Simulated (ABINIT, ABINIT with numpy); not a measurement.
# MgO (Periclase): electron–phonon self-energy of the band edges in ABINIT, part 2 of 2

How far do phonons shift the band edges of MgO (Periclase), and how fast does the sum over wavevectors converge?

ABINIT 10.8.3; DFT LDA, scalar-relativistic, plane waves, PseudoDojo norm-conserving pseudopotentials.

So far. Step 7 (Self-energy, k-mesh 16×16×16, fine mesh 16×16×16): On the mass shell the zero-point shift moves by +97 meV from the mesh before.

The database entry behind the starting cell differs from later determinations by our own check (about 0.1 % long), so it need not match the best structure at ambient conditions.

## 9. The electron–phonon self-energy, k-mesh 24×24×24, fine mesh 24×24×24

A denser mesh for the sum, with the potentials interpolated from the coarse one.

File eph_q24.abi:

```
# electron-phonon self-energy
optdriver 7
eph_task 4
getddb_filepath "merged_DDB"
getdvdb_filepath "merged_DVDB"
getwfk_filepath "nscf24_18o_WFK"
getpot_filepath "gso_POT"
ddb_ngqpt 4 4 4
eph_ngqpt_fine 24 24 24
eph_stern 1
eph_intmeth 1
zcut 0.01 eV
tmesh 0.0 100.0 9
gw_qprange 0
symsigma 1
eph_frohl_ntheta 12
nfreqsp 241
freqspmax 2.4 eV
prtphdos 0
mixprec 1
boxcutmin 1.1
tolwfr 1.0d-14

# basis, mesh and filling
ecut 42.0
ngkpt 24 24 24
nshiftk 1
shiftk 0.0 0.0 0.0
istwfk *1
occopt 1
nband 18
nstep 100
diemac 9.0
prtebands 0
prtgsr 0

# cell and atoms
acell 3*1.0 Angstrom
rprim 
    -2.1085 0.0 2.1085
    0.0 2.1085 2.1085
    -2.1085 2.1085 0.0
ntypat 2
znucl 12 8
natom 2
typat 1 2
xred 
    0.0 0.0 0.0
    0.5 0.5 0.5
pp_dirpath "./pseudo"
pseudos "Mg.upf, O.upf"
```

Started as:

```
$ OMP_NUM_THREADS=1 mpirun -n 4 abinit eph_q24.abi > eph_q24.log
```

Log:

```text
- input  file    -> eph_q24.abi
- output file    -> eph_q24.abo
- root for input  files -> eph_q24i
- root for output files -> eph_q24o

 Symmetries : space group Fm -3 m (#225); Bravais cF (face-center cubic)
================================================================================
 Values of the parameters that define the memory need of the present run
     intxc =       0    ionmov =       0      iscf =       7    lmnmax =       5
     lnmax =       5     mgfft =      20  mpssoang =       3    mqgrid =    3001
[...]
tolwfr      1.00000000E-14
            tmesh      0.00000000E+00  1.00000000E+02  9.00000000E+00
            typat      1  2
           xangst      0.0000000000E+00  0.0000000000E+00  0.0000000000E+00
[...]
xcart      0.0000000000E+00  0.0000000000E+00  0.0000000000E+00
                      -3.9844875365E+00  3.9844875365E+00  3.9844875365E+00
             xred      0.0000000000E+00  0.0000000000E+00  0.0000000000E+00
                       5.0000000000E-01  5.0000000000E-01  5.0000000000E-01
             zcut      3.67493222E-04 Hartree
            znucl       12.00000    8.00000

================================================================================
```

Elapsed: 21 s, on 4 MPI ranks of Arm Neoverse V2, shared host; peak memory 0.18 GiB; 82 s of CPU time.

Bands 1 to 8 are filled; E_QP and Z are left blank where the level sits near a pole and the linearised equation fails. Self energy, by row:

```csv
T (K),k1,k2,k3,band,E_KS (eV),E_QP (eV),E_QP - E_KS (eV),Re Sigma(E_KS) (eV),Im Sigma(E_KS) (eV),Z,Fan-Migdal (eV),Debye-Waller (eV)
0,0,0,0,6,4.311,-,-,0.31,-0.013,-,-4.315,4.625
0,0,0,0,7,4.311,-,-,0.31,-0.013,-,-4.315,4.625
0,0,0,0,8,4.311,-,-,0.31,-0.013,-,-4.315,4.625
0,0,0,0,9,8.967,8.791,-0.176,-0.214,-0.002,0.821,-0.193,-0.021
300,0,0,0,6,4.311,-,-,0.336,-0.024,-,-6.911,7.247
300,0,0,0,7,4.311,-,-,0.336,-0.024,-,-6.911,7.247
300,0,0,0,8,4.311,-,-,0.336,-0.024,-,-6.911,7.247
300,0,0,0,9,8.967,8.781,-0.186,-0.253,-0.004,0.735,-0.173,-0.08
600,0,0,0,6,4.311,-,-,0.427,-0.078,-,-12.08,12.51
600,0,0,0,7,4.311,-,-,0.427,-0.078,-,-12.08,12.51
600,0,0,0,8,4.311,-,-,0.427,-0.078,-,-12.08,12.51
600,0,0,0,9,8.967,-,-,-0.376,-0.012,-,-0.211,-0.165
```

Non-adiabatic Allen-Heine-Cardona theory, fixed cell. Table of shift of the fundamental gap, on the mass shell by temperature:

| temperature (K) | shift of the fundamental gap, on the mass shell (meV) |
| --- | --- |
| 0 | -524 |
| 100 | -527 |
| 200 | -545 |
| 300 | -589 |
| 400 | -651 |
| 500 | -724 |
| 600 | -803 |
| 700 | -888 |
| 800 | -975 |

On the mass shell the zero-point shift moves by +16 meV from the mesh before.

## 10. Self-energy on 24×24×24, no Fröhlich term, k-mesh 24×24×24, fine mesh 24×24×24

eph_q24-nofrohl.abi, as its differences from eph_q24.abi of step 9:

```diff
@@ -15,3 +15,3 @@
 symsigma 1
-eph_frohl_ntheta 12
+eph_frohl_ntheta 0
 nfreqsp 241
```

Started as:

```
$ OMP_NUM_THREADS=1 mpirun -n 4 abinit eph_q24-nofrohl.abi > eph_q24-nofrohl.log
```

Log:

```text
- input  file    -> eph_q24-nofrohl.abi
- output file    -> eph_q24-nofrohl.abo
- root for input  files -> eph_q24-nofrohli
- root for output files -> eph_q24-nofrohlo

 Symmetries : space group Fm -3 m (#225); Bravais cF (face-center cubic)
================================================================================
 Values of the parameters that define the memory need of the present run
     intxc =       0    ionmov =       0      iscf =       7    lmnmax =       5
     lnmax =       5     mgfft =      20  mpssoang =       3    mqgrid =    3001
[...]
tolwfr      1.00000000E-14
            tmesh      0.00000000E+00  1.00000000E+02  9.00000000E+00
            typat      1  2
           xangst      0.0000000000E+00  0.0000000000E+00  0.0000000000E+00
[...]
xcart      0.0000000000E+00  0.0000000000E+00  0.0000000000E+00
                      -3.9844875365E+00  3.9844875365E+00  3.9844875365E+00
             xred      0.0000000000E+00  0.0000000000E+00  0.0000000000E+00
                       5.0000000000E-01  5.0000000000E-01  5.0000000000E-01
             zcut      3.67493222E-04 Hartree
            znucl       12.00000    8.00000

================================================================================
```

Run time: 20 s. Hardware: 4 MPI ranks; peak memory 0.18 GiB; 80 s of CPU time.

Numbers from this step:

| Item | Value |
| --- | --- |
| zero-point shift, linearised | -236 meV |
| zero-point shift on the mass shell | -401 meV |
| valence shift | 249 meV, on the mass shell, 0 K |
| conduction shift | -152 meV, on the mass shell, 0 K |
| gap shift at 300 K | -465 meV |

Bands 1 to 8 are filled; E_QP and Z are left blank where the level sits near a pole and the linearised equation fails. Self energy, by row:

```csv
T (K),k1,k2,k3,band,E_KS (eV),E_QP (eV),E_QP - E_KS (eV),Re Sigma(E_KS) (eV),Im Sigma(E_KS) (eV),Z,Fan-Migdal (eV),Debye-Waller (eV)
0,0,0,0,6,4.311,-,-,0.249,-0.013,-,-4.377,4.625
0,0,0,0,7,4.311,-,-,0.249,-0.013,-,-4.377,4.625
0,0,0,0,8,4.311,-,-,0.249,-0.013,-,-4.377,4.625
0,0,0,0,9,8.967,8.842,-0.125,-0.152,-0.002,0.821,-0.131,-0.021
300,0,0,0,6,4.311,-,-,0.274,-0.024,-,-6.972,7.247
300,0,0,0,7,4.311,-,-,0.274,-0.024,-,-6.972,7.247
300,0,0,0,8,4.311,-,-,0.274,-0.024,-,-6.972,7.247
300,0,0,0,9,8.967,8.827,-0.14,-0.191,-0.004,0.735,-0.111,-0.08
600,0,0,0,6,4.311,-,-,0.365,-0.078,-,-12.15,12.51
600,0,0,0,7,4.311,-,-,0.365,-0.078,-,-12.15,12.51
600,0,0,0,8,4.311,-,-,0.365,-0.078,-,-12.15,12.51
600,0,0,0,9,8.967,-,-,-0.315,-0.012,-,-0.149,-0.165
```

Non-adiabatic Allen-Heine-Cardona theory, fixed cell. Shift of the fundamental gap, on the mass shell against temperature:

| temperature (K) | shift of the fundamental gap, on the mass shell (meV) |
| --- | --- |
| 0 | -401 |
| 100 | -404 |
| 200 | -422 |
| 300 | -465 |
| 400 | -527 |
| 500 | -600 |
| 600 | -680 |
| 700 | -765 |
| 800 | -851 |

This run: without the analytic Froehlich term at the zone centre.

Side by side:

| quantity | this run | reference run on the same mesh | difference |
| --- | --- | --- | --- |
| zero-point shift on the mass shell (meV) | -401 | -524 | 123 |
| valence shift (meV, on the mass shell, 0 K) | 249 | 310 | -61 |
| conduction shift (meV, on the mass shell, 0 K) | -152 | -214 | 62 |
| gap shift at 300 K (meV) | -465 | -589 | 124 |

The two runs differ clearly in the conduction shift: -152 meV, on the mass shell, 0 K against -214 meV, on the mass shell, 0 K.

## 11. Convergence with the mesh

This step: DFT LDA, scalar-relativistic, plane waves, PseudoDojo norm-conserving pseudopotentials (ABINIT with numpy post-processing).

Hardware: a CPU of Arm Neoverse V2, shared host.

Fundamental gap on each mesh; potentials interpolated from the coarse mesh. Series, by row:

```
mesh of the sum  Kohn-Sham gap (eV)  zero-point shift, linearised quasiparticle equation (meV)  zero-point shift on the mass shell (meV)  the same without the Froehlich term at the zone centre (meV)  shift at 300 K on the mass shell (meV)  CPU time with the phonons (s)
          4x4x4               4.656                                                       -839                                      -926                                                          -182                                    -969                           4490
          8x8x8               4.656                                                       -509                                      -637                                                          -267                                    -705                           4508
       16x16x16               4.656                                                       -360                                      -540                                                          -355                                    -599                           4593
       24x24x24               4.656                                                       -314                                      -524                                                          -401                                    -589                           4788
```

## 12. Summary of results

* Kohn–Sham gap: 4.66 eV
* zero-point shift of the gap, 4×4×4 wavevectors: -926 meV on the mass shell, -839 meV linearised
* zero-point shift of the gap, 8×8×8 wavevectors: -637 meV on the mass shell, -509 meV linearised
* zero-point shift of the gap, 16×16×16 wavevectors: -540 meV on the mass shell, -360 meV linearised
* zero-point shift of the gap, 24×24×24 wavevectors: -524 meV on the mass shell, -314 meV linearised
* shift at 300 K, densest mesh: -589 meV

**Reading.** Zero-point motion shifts the gap of MgO (Periclase) by -524 meV on the densest mesh, 11 % of the Kohn–Sham gap, and heating to 300 K adds -65 meV. The cell is of space group Fm-3m, at a pressure of -7 GPa at this level. On the densest mesh the valence top moves by +310 meV and the conduction bottom by -214 meV at 0 K. The last refinement of the mesh changed the shift by +16 meV, which is small against the shift. A quasiparticle weight far from one shows that the linearised equation is unreliable here; the on-shell value is the steadier one. The Fröhlich pole makes the plain sum converge as a + b/N at large N. The last two meshes, N = 16 and 24, extrapolate to a = -493 meV, against -524 meV with the analytic term on the densest mesh; coarser meshes do not yet follow the law. Without the analytic Fröhlich term at the zone centre the densest mesh gives -401 meV against -524 meV with it. The difference is the size of the analytic term on this mesh. Thermal expansion and anharmonic terms are left out, and cutoffs and meshes are modest. On the mass shell means the self-energy taken at the Kohn–Sham level; linearised means that value times the weight Z.

[Launcher and loader lines and one remark on files are left out of these logs.]

[Logs are printed without paths, hosts, clocks, repeated set-up lines and the standing remarks that a program may print on its own settings, such as how far it seeks lower states.]

[Hosts, paths, dates, database ids (printed as entryN), source tags and the programs' standing remarks are cut or masked in the printed files.]
